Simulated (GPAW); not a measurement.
# Core-hole calculation of the As K edge in As on a P site in P, part 2 of 3

What would an atomic-resolution core-loss or X-ray measurement see at and around this defect? System: As on a P site in P.

GPAW 26.7.0; X-ray absorption from dipole matrix elements to empty bands, plane-wave PAW PBE.

So far. Step 3 (The field without a hole): The mesh shows a gap of 0.49 eV. The excited electron is kept all the same, which keeps the cell neutral.

## 5. Spectrum with XCH, As atom 1

The holes are 7.0 Å apart. In GPAW the data set carries the hole's charge, so charge=0 means a charged cell and charge=-1 a neutral one. The excited electron is kept in the cell, where it fills the lowest empty states and screens the hole. After the field has converged, empty bands are computed with the density fixed and the dipole matrix elements are summed.

The absorber has 2 P at 2.35 Å and 1 P at 2.40 Å (distorted pyramidal; the defect atom itself).

The input, xas.py:

```python
import numpy as np
from ase import Atoms
from ase.parallel import parprint, paropen
from gpaw import GPAW, PW, FermiDirac, Mixer, MixerDif, setup_paths
from gpaw.test import gen
setup_paths.insert(0, '.')
gen('As', name='fch1s', xcname='PBE', corehole=(1, 0, 1), write_xml=True)
from gpaw.mpi import world
world.barrier()

atoms = Atoms('AsP15',
    cell=[[-1.6582, 5.242, -4.3793],
     [1.6582, -5.242, -4.3793],
     [-4.9746, -5.242, 0]],
    scaled_positions=[[0.7433592, 0.8239009, 0.6936398],
     [0.2405591, 0.3372602, 0.6988794],
     [0.9940795, 0.5892215, 0.2004362],
     [0.4918006, 0.0908322, 0.1977892],
     [0.7133168, 0.3665525, 0.5498373],
     [0.208358, 0.8668166, 0.5508002],
     [0.9641535, 0.1157486, 0.0519115],
     [0.4593127, 0.615025, 0.0535785],
     [0.5014049, 0.9112772, 0.8032799],
     [0.0080811, 0.4112764, 0.8012735],
     [0.7571955, 0.6635312, 0.2999288],
     [0.2583919, 0.1631123, 0.3032626],
     [0.5341176, 0.3848359, 0.9477638],
     [0.0495681, 0.8841562, 0.9572007],
     [0.7901114, 0.1433, 0.4387167],
     [0.286161, 0.6332097, 0.4517384]],
    pbc=True)
atoms.calc = calc = GPAW(legacy_gpaw=True, mode=PW(400, force_complex_dtype=True), xc='PBE', setups={0: 'fch1s'},
    kpts={'size': (2, 2, 2), 'gamma': True}, occupations=FermiDirac(0.04),
    charge=-1, mixer=Mixer(0.1, 5, 50), maxiter=150,
    convergence={'density': 0.0001, 'eigenstates': 1e-6}, txt='scf.txt')
energy = atoms.get_potential_energy() + calc.get_reference_energy()
ef = calc.get_fermi_level()
out = dict(energy=energy, fermi=ef, forces=atoms.get_forces().tolist())
parprint(f'all-electron energy {energy:.4f} eV, Fermi level {ef:.4f} eV')
ev = np.array([[calc.get_eigenvalues(k, s) for k in range(len(calc.get_ibz_k_points()))] for s in range(calc.get_number_of_spins())])
out['homo'], out['lumo'], out['counts'] = ev[ev < ef].max(), ev[ev > ef].min(), sorted(set((ev < ef).sum((0, 2)).tolist()))
out['filled'] = (ev[:, 0] < ef).sum(1).tolist()

from ase.units import Ha
from gpaw.xas import dipole_matrix_elements
nb = int(calc.get_number_of_electrons() / 2) + 143
top, nb = nb, nb + 8 + nb // 12
nscf = calc.fixed_density(kpts={'size': (2, 2, 2), 'gamma': True}, nbands=nb,
    convergence={'bands': top, 'eigenstates': 5e-3}, maxiter=60, txt='nscf.txt')
cell = atoms.cell.array
ops = [cell.T @ U.T @ np.linalg.inv(cell.T) for U in nscf.wfs.kd.symmetry.op_scc]
filled = [40]  # bands filled in the ground state, by spin
E = np.arange(-6, 28, 0.1)
fwhm = np.interp(E, [4, 25], [2.14, 3.5])
Y, X, zero, highest = 0, 0, 1e9, 1e9
for spin in range(nscf.get_number_of_spins()):
    wfs = nscf.wfs
    mine = wfs.bd.get_slice()  # this rank's bands
    A = dipole_matrix_elements(wfs.setups[0])
    eps = np.zeros((wfs.kd.nibzkpts, nb))
    d = np.zeros((3, A.shape[1], wfs.kd.nibzkpts, nb), complex)
    for kpt in wfs.kpt_u:
        if kpt.s == spin and 0 in kpt.P_ani:
            eps[kpt.k, mine] = kpt.eps_n * Ha
            d[:, :, kpt.k, mine] = (kpt.weight * wfs.nspins / 2) ** 0.5 * np.inner(A, kpt.P_ani[0])
    world.sum(eps)
    world.sum(d)
    T = np.einsum('amkn,bmkn->abkn', d, d.conj()).real
    T = sum(np.einsum('ai,ijkn,bj->abkn', R, T, R) for R in ops) / len(ops)
    empty = np.ones_like(eps, bool) & (np.arange(nb) >= filled[spin])
    zero, highest = min(zero, eps[empty].min()), min(highest, eps[:, top - 1].min())
    lines = [(eps, T, empty)] if spin == 0 else lines + [(eps, T, empty)]
for eps, T, empty in lines:
    f = np.einsum('aakn->akn', T).reshape(3, -1)
    x = eps.ravel() - zero
    w = np.interp(x, E, fwhm) / 2.35482
    g = np.exp(-0.5 * ((E[:, None] - x) / w) ** 2) / (w * (2 * np.pi) ** 0.5)
    Y = Y + (f * empty.ravel()) @ g.T
    X = X + (f * ~empty.ravel()) @ g.T
out.update(E=E.round(2).tolist(), xas=Y.tolist(), xes=X.tolist(), zero=zero, valid=highest - zero, nk=len(eps), nb=nb)
for i in range(0, len(E), 10):
    parprint(f'{E[i]:7.2f}', *(f'{v:10.3e}' for v in Y[:, i]))
import json
with paropen('out.json', 'w') as f:
    json.dump(out, f)
```

On the command line:

```console
> OMP_NUM_THREADS=1 mpirun -n 4 gpaw python xas.py
```

Numbers of over 12 decimals in the logs are rounded to 6 here.

Output:

```text
Input parameters:
  charge: -1
  convergence: {density: 0.0001,
                eigenstates: 1e-06}
  kpts: {gamma: True,
         size: (2, 2, 2)}
  maxiter: 150
  mixer: {backend: pulay,
          beta: 0.1,
          method: separate,
          nmaxold: 5,
          weight: 50}
  mode: {ecut: 400.0,
         force_complex_dtype: True,
         name: pw}
  occupations: {fixmagmom: False,
                name: fermi-dirac,
                width: 0.04}
  setups: {0: fch1s}
  xc: PBE

Initialize ...

[... PAW data sets ...]

Reference energy: -189135.074198  # eV

Spin-paired calculation

[... convergence settings ...]
Symmetries present (total): 1
  [... symmetry matrices ...]

8 k-points: 2 x 2 x 2 Monkhorst-Pack grid + [1/4,1/4,1/4]
8 k-points in the irreducible part of the Brillouin zone
       k-points in crystal coordinates                weights
   0:     0.00000000    0.00000000    0.00000000          1/8
   1:     0.00000000    0.00000000    0.50000000          1/8
   2:     0.00000000    0.50000000    0.00000000          1/8
   3:     0.00000000    0.50000000    0.50000000          1/8
   4:     0.50000000    0.00000000    0.00000000          1/8
   5:     0.50000000    0.00000000    0.50000000          1/8
   6:     0.50000000    0.50000000    0.00000000          1/8
   7:     0.50000000    0.50000000    0.50000000          1/8

Wave functions: Plane wave expansion
  Cutoff energy: 400.000 eV
  Number of coefficients (min, max): 5512, 5554
  Pulay-stress correction: 0.000000 eV/Ang^3 (de/decut=0.000000)
  Using FFTW library
  Wavefunction extrapolation:
    Improved wavefunction reuse through dual PAW basis

Occupation numbers: Fermi-Dirac:
  width: 0.0400  # eV

Eigensolver
   Davidson(niter=2)

Densities:
  Coarse grid: 35*35*35 grid
  Fine grid: 70*70*70 grid
  Total Charge: 0.000000

Density mixing:
  Method: separate
  Backend: pulay
  Linear mixing parameter: 0.1
  old densities: 5
  Width of damping distribution: 1.1
  Damping of long wavelength oscillations: 50

[... Hamiltonian set-up ...]
Number of atoms: 16
Number of atomic orbitals: 64
Number of bands in calculation: 53
Number of valence electrons: 81
Bands to converge: occupied

... initialized

Initializing position-dependent things.

Density initialized from atomic densities
Creating initial wave functions:
  53 bands from LCAO basis set

                      P
                    P   P
                  P

             PP P        P

          P        P PP

                 P
           P   As
             P

Atomic positions and initial magnetic moments

Positions:
   0 As    -3.317026   -4.058259   -6.863502    ( 0.0000,  0.0000,  0.0000)
   1 P     -3.316296   -4.170433   -2.530444    ( 0.0000,  0.0000,  0.0000)
   2 P     -1.668425    1.071579   -6.933750    ( 0.0000,  0.0000,  0.0000)
   3 P     -1.648808    1.065065   -2.551524    ( 0.0000,  0.0000,  0.0000)
   4 P     -3.310225   -1.064509   -4.729072    ( 0.0000,  0.0000,  0.0000)
   5 P     -1.648155   -6.338935   -4.708512    ( 0.0000,  0.0000,  0.0000)
   6 P     -1.665064    4.175218   -4.729215    ( 0.0000,  0.0000,  0.0000)
[...]
13 P     -3.377777   -9.392557   -4.089059    ( 0.0000,  0.0000,  0.0000)
  14 P     -3.254983    1.090832   -4.087689    ( 0.0000,  0.0000,  0.0000)
  15 P     -1.671742   -4.187242   -4.026200    ( 0.0000,  0.0000,  0.0000)

Unit cell:
           periodic     x           y           z      points  spacing
  1. axis:    yes   -1.658200    5.242000   -4.379300    35     0.1851
  2. axis:    yes    1.658200   -5.242000   -4.379300    35     0.1851
  3. axis:    yes   -4.974600   -5.242000    0.000000    35     0.1807

  Lengths:   7.028973   7.028973   7.226701
  Angles:   67.755193 112.244807 102.923706

Effective grid spacing dv^(1/3) = 0.1922

iter:   1   -96.145746
iter:   2   -94.250886   -1.27  -0.94
iter:   3   -93.277993   -1.57  -1.03
iter:   4   -93.193086   -2.75  -1.18
iter:   5   -93.191581   -2.65  -1.37
iter:   6   -93.172340c  -2.82  -1.97
iter:   7   -93.156048c  -3.67  -2.17
iter:   8   -93.155370c  -4.59  -2.42
iter:   9   -93.154592c  -4.31  -2.49
iter:  10   -93.154246c  -4.80  -2.93
iter:  11   -93.154122c  -5.93  -3.09
iter:  12   -93.154167c  -5.44  -3.17
iter:  13   -93.154082c  -5.65  -3.35
iter:  14   -93.154078c  -7.36c -3.82
iter:  15   -93.154073c  -6.60c -3.89
iter:  16   -93.154073c  -6.88c -4.03c

Converged after 16 iterations.

Dipole moment: (0.612253, -1.421952, 0.345893) |e|*Ang

Energy contributions relative to reference atoms: (reference = -189135.074198)

Kinetic:       +114.770664
Potential:     -111.292698
External:        +0.000000
XC:             -96.210881
Entropy (-ST):   -0.025041
Local:           -0.408637
SIC:             +0.000000
--------------------------
Free energy:    -93.166594
Extrapolated:   -93.154073

Showing only first 2 kpts
 Kpt  Band  Eigenvalues  Occupancy
  0    38      5.15951    2.00000
  0    39      5.31139    2.00000
  0    40      7.18553    0.02729
  0    41      7.24102    0.00689

  1    38      5.37355    2.00000
  1    39      5.53597    2.00000
  1    40      7.17612    0.03441
[...]
Fermi level: 7.01431

No gap
No difference between direct/indirect transitions

Forces in eV/Ang:
  0 As    0.07382    0.28135    0.15766
  1 P     0.06653    0.07061    0.18701
  2 P     0.00723    0.10136    0.24467
  3 P     0.01488    0.08834    0.23778
  4 P    -0.08234   -0.16281    0.19179
  5 P    -0.15525   -0.09742    0.12415
  6 P     0.03317   -0.21428    0.13954
[...]
13 P    -0.23238    0.26154   -0.45277
 14 P     0.26431    0.34062   -0.45552
 15 P     0.06214    0.10176   -0.17889
Scalar-relativistic atomic PBE calculation for As (Arsenic, Z=33)
Core hole in 1s state (1s occupation: 1.0)
600 radial gridpoints.
|------------------------------------------------|
|------------------------------------------------|
[... the atom generator's iteration count ...]

Energy contributions:
-------------------------
Kinetic:    +1851.248669
XC:           -73.531634
Potential:  -3600.166259
-------------------------
Total:      -1822.449223

state      eigenvalue         ekin         rmax
-----------------------------------------------
1s^1.0 :  -445.263957   560.000236        0.030
2s^2.0 :   -58.288052   111.893877        0.167
2p^6.0 :   -52.217924   110.227557        0.132
3s^2.0 :    -8.061247    26.339154        0.508
3p^6.0 :    -5.996830    24.149555        0.501
3d^10.0:    -2.360744    19.310469        0.452
4s^2.0 :    -0.971867     3.776914        1.511
4p^3.0 :    -0.567835     2.620394        1.753
-----------------------------------------------
(units: Bohr and Hartree)

Generating PAW setup
Kinetic energy of the core from tauc = 1855.494658136941
Cutoffs:
rc(s)=2.000
rc(p)=2.000
rc(d)=2.000
rc(vbar)=1.800
rc(comp)=2.000
rc(nct)=2.000

Kinetic energy of the core states: 1835.833659
Charge: 1.0
Core electrons: 27.0
Valence electrons: 5.0
Pseudo-core charge: 0.751850
Shape function alpha=2.500
Pseudo-electron charge 6.366203
state    eigenvalue         norm
--------------------------------
4s(2) :    -0.971867     1.258173
*s    :     0.028133
4p(3) :    -0.567835     1.032669
*p    :     0.432165
*d    :     0.000000
--------------------------------

Diagonalizing with gridspacing h=0.050

state   all-electron     PAW
-------------------------------
4s:      -0.971867    -0.972276
4p:      -0.567835    -0.568225
*d:                   -0.128592
*f:                   -0.019690
-------------------------------
all-electron energy -189228.2283 eV, Fermi level 7.0143 eV
[...]
25.00  8.190e-08  8.050e-08  8.497e-08
  26.00  8.328e-08  7.238e-08  9.543e-08
  27.00  8.125e-08  6.119e-08  9.469e-08
```

Wall time 74 s (4 MPI ranks of Arm Neoverse V2, shared host); peak memory 0.4 GiB.

The As K spectrum, As atom 1, excited-electron core hole (neutral cell) (energy from the bottom of the conduction band, which holds the excited electron; intensity scaled to a mean of 1 over the first 20 eV):

```
E (eV)  isotropic  ε ∥ x  ε ∥ y  ε ∥ z
  -2.0       0.03   0.04   0.03   0.02
  -1.5       0.11   0.14   0.11   0.09
  -1.0       0.31   0.37   0.29   0.25
  -0.5       0.68   0.80   0.64   0.60
   0.0       1.19   1.37   1.11   1.10
   0.5       1.73   1.94   1.57   1.67
   1.0       2.12   2.34   1.88   2.13
   1.5       2.25   2.49   1.93   2.34
   2.0       2.16   2.40   1.80   2.28
   2.5       1.89   2.07   1.58   2.01
   3.0       1.54   1.61   1.37   1.64
   3.5       1.23   1.18   1.21   1.31
   4.0       1.02   0.92   1.07   1.08
   4.5       0.91   0.84   0.94   0.94
   5.0       0.83   0.83   0.82   0.86
   5.5       0.78   0.81   0.75   0.78
   6.0       0.75   0.77   0.75   0.73
   6.5       0.74   0.74   0.76   0.73
   7.0       0.75   0.74   0.75   0.76
   7.5       0.73   0.73   0.70   0.78
   8.0       0.70   0.70   0.65   0.76
   8.5       0.66   0.65   0.63   0.70
   9.0       0.63   0.61   0.64   0.65
   9.5       0.63   0.60   0.67   0.61
  10.0       0.65   0.62   0.72   0.61
  10.5       0.69   0.66   0.79   0.63
  11.0       0.75   0.73   0.86   0.66
  11.5       0.80   0.80   0.91   0.70
  12.0       0.85   0.86   0.94   0.74
  12.5       0.89   0.91   0.95   0.79
  13.0       0.92   0.94   0.95   0.85
  13.5       0.93   0.96   0.93   0.90
  14.0       0.93   0.97   0.88   0.94
  14.5       0.91   0.95   0.82   0.96
  15.0       0.88   0.90   0.76   0.97
  15.5       0.84   0.84   0.72   0.97
  16.0       0.82   0.78   0.72   0.96
  16.5       0.81   0.76   0.74   0.93
  17.0       0.81   0.78   0.78   0.89
  17.5       0.83   0.83   0.82   0.85
  18.0       0.86   0.89   0.87   0.82
  18.5       0.88   0.94   0.90   0.81
  19.0       0.90   0.96   0.92   0.82
  19.5       0.91   0.96   0.92   0.84
  20.0       0.90   0.94   0.90   0.86
  20.5       0.88   0.90   0.87   0.86
  21.0       0.85   0.87   0.84   0.85
  21.5       0.83   0.83   0.82   0.82
  22.0       0.80   0.80   0.81   0.78
  22.5       0.77   0.78   0.80   0.73
  23.0       0.74   0.75   0.78   0.68
```

Main maxima below 22 eV (height): 1.6 eV (2.26), 13.6 eV (0.93) and 19.4 eV (0.91). A K edge sees empty p states on the absorber.

The energy difference (zero at 11903 eV) isn't read as a photon energy: for so heavy an absorber the terms left out (the hole's spin, the functional's error) amount to tens of eV or more.

## 6. Cell without a hole, the energy reference

The absorbing element, whose data set is made anew, changes for the next run, so it gets a reference energy of its own.

The input, scf.py:

```python
import numpy as np
from ase import Atoms
from ase.parallel import parprint, paropen
from gpaw import GPAW, PW, FermiDirac, Mixer, MixerDif, setup_paths
from gpaw.test import gen
setup_paths.insert(0, '.')
gen('P', name='nch1s', xcname='PBE', corehole=(1, 0, 0), write_xml=True)
from gpaw.mpi import world
world.barrier()

atoms = Atoms('AsP15',
    cell=[[-1.6582, 5.242, -4.3793],
     [1.6582, -5.242, -4.3793],
     [-4.9746, -5.242, 0]],
    scaled_positions=[[0.7433592, 0.8239009, 0.6936398],
     [0.2405591, 0.3372602, 0.6988794],
     [0.9940795, 0.5892215, 0.2004362],
     [0.4918006, 0.0908322, 0.1977892],
     [0.7133168, 0.3665525, 0.5498373],
     [0.208358, 0.8668166, 0.5508002],
     [0.9641535, 0.1157486, 0.0519115],
     [0.4593127, 0.615025, 0.0535785],
     [0.5014049, 0.9112772, 0.8032799],
     [0.0080811, 0.4112764, 0.8012735],
     [0.7571955, 0.6635312, 0.2999288],
     [0.2583919, 0.1631123, 0.3032626],
     [0.5341176, 0.3848359, 0.9477638],
     [0.0495681, 0.8841562, 0.9572007],
     [0.7901114, 0.1433, 0.4387167],
     [0.286161, 0.6332097, 0.4517384]],
    pbc=True)
atoms.calc = calc = GPAW(legacy_gpaw=True, mode=PW(400, force_complex_dtype=True), xc='PBE', setups={14: 'nch1s'},
    kpts={'size': (2, 2, 2), 'gamma': True}, occupations=FermiDirac(0.02),
    charge=0, mixer=Mixer(0.1, 5, 50), maxiter=150,
    convergence={'density': 0.0001, 'eigenstates': 1e-6}, txt='scf.txt')
energy = atoms.get_potential_energy() + calc.get_reference_energy()
ef = calc.get_fermi_level()
out = dict(energy=energy, fermi=ef, forces=atoms.get_forces().tolist())
parprint(f'all-electron energy {energy:.4f} eV, Fermi level {ef:.4f} eV')
ev = np.array([[calc.get_eigenvalues(k, s) for k in range(len(calc.get_ibz_k_points()))] for s in range(calc.get_number_of_spins())])
out['homo'], out['lumo'], out['counts'] = ev[ev < ef].max(), ev[ev > ef].min(), sorted(set((ev < ef).sum((0, 2)).tolist()))
out['filled'] = (ev[:, 0] < ef).sum(1).tolist()
import json
with paropen('out.json', 'w') as f:
    json.dump(out, f)
```

On the command line:

```console
> OMP_NUM_THREADS=1 mpirun -n 4 gpaw python scf.py
```

Output:

```text
Input parameters:
  convergence: {density: 0.0001,
                eigenstates: 1e-06}
  kpts: {gamma: True,
         size: (2, 2, 2)}
  maxiter: 150
  mixer: {backend: pulay,
          beta: 0.1,
          method: separate,
          nmaxold: 5,
          weight: 50}
  mode: {ecut: 400.0,
         force_complex_dtype: True,
         name: pw}
  occupations: {fixmagmom: False,
                name: fermi-dirac,
[...]
3s(2) :    -0.513310     1.123125
*s    :     0.486690
3p(3) :    -0.202354     1.007558
*p    :     0.797646
*d    :     0.000000
--------------------------------

Diagonalizing with gridspacing h=0.050

state   all-electron     PAW
-------------------------------
3s:      -0.513310    -0.513614
3p:      -0.202354    -0.202609
*d:                    0.037583
*f:                    0.071811
-------------------------------
all-electron energy -201131.0472 eV, Fermi level 6.7926 eV
[key lines of the parts left out:]
Converged after 14 iterations.
Dipole moment: (0.654476, -1.464818, 0.461972) |e|*Ang
Free energy:    -84.368493
Fermi level: 6.79265
```

Wall time 19 s (4 MPI ranks); peak memory 0.28 GiB; 77 s of CPU time.

Reference energy: -201131.047 eV with the cores included.

(Part 2 of 3 ends here.)

[Banner, clock and machine lines of the logs are left out without a mark of their own.]

[Logs are printed without paths, hosts, clocks, repeated set-up lines and the standing remarks that a program may print on its own settings, such as how far it seeks lower states.]

[Hosts, paths, dates, database ids (printed as entryN), source tags and the programs' standing remarks are cut or masked in the printed files.]

[Lists of maxima count a maximum above −3 eV only where it reaches 4 % of the highest in the window and stands out from its surroundings by 2 % of it (1.5 % where it reaches 55 %); shoulders and weaker maxima are passed over, and of the rest the first, up to two pre-edge ones and the few strongest are named.]
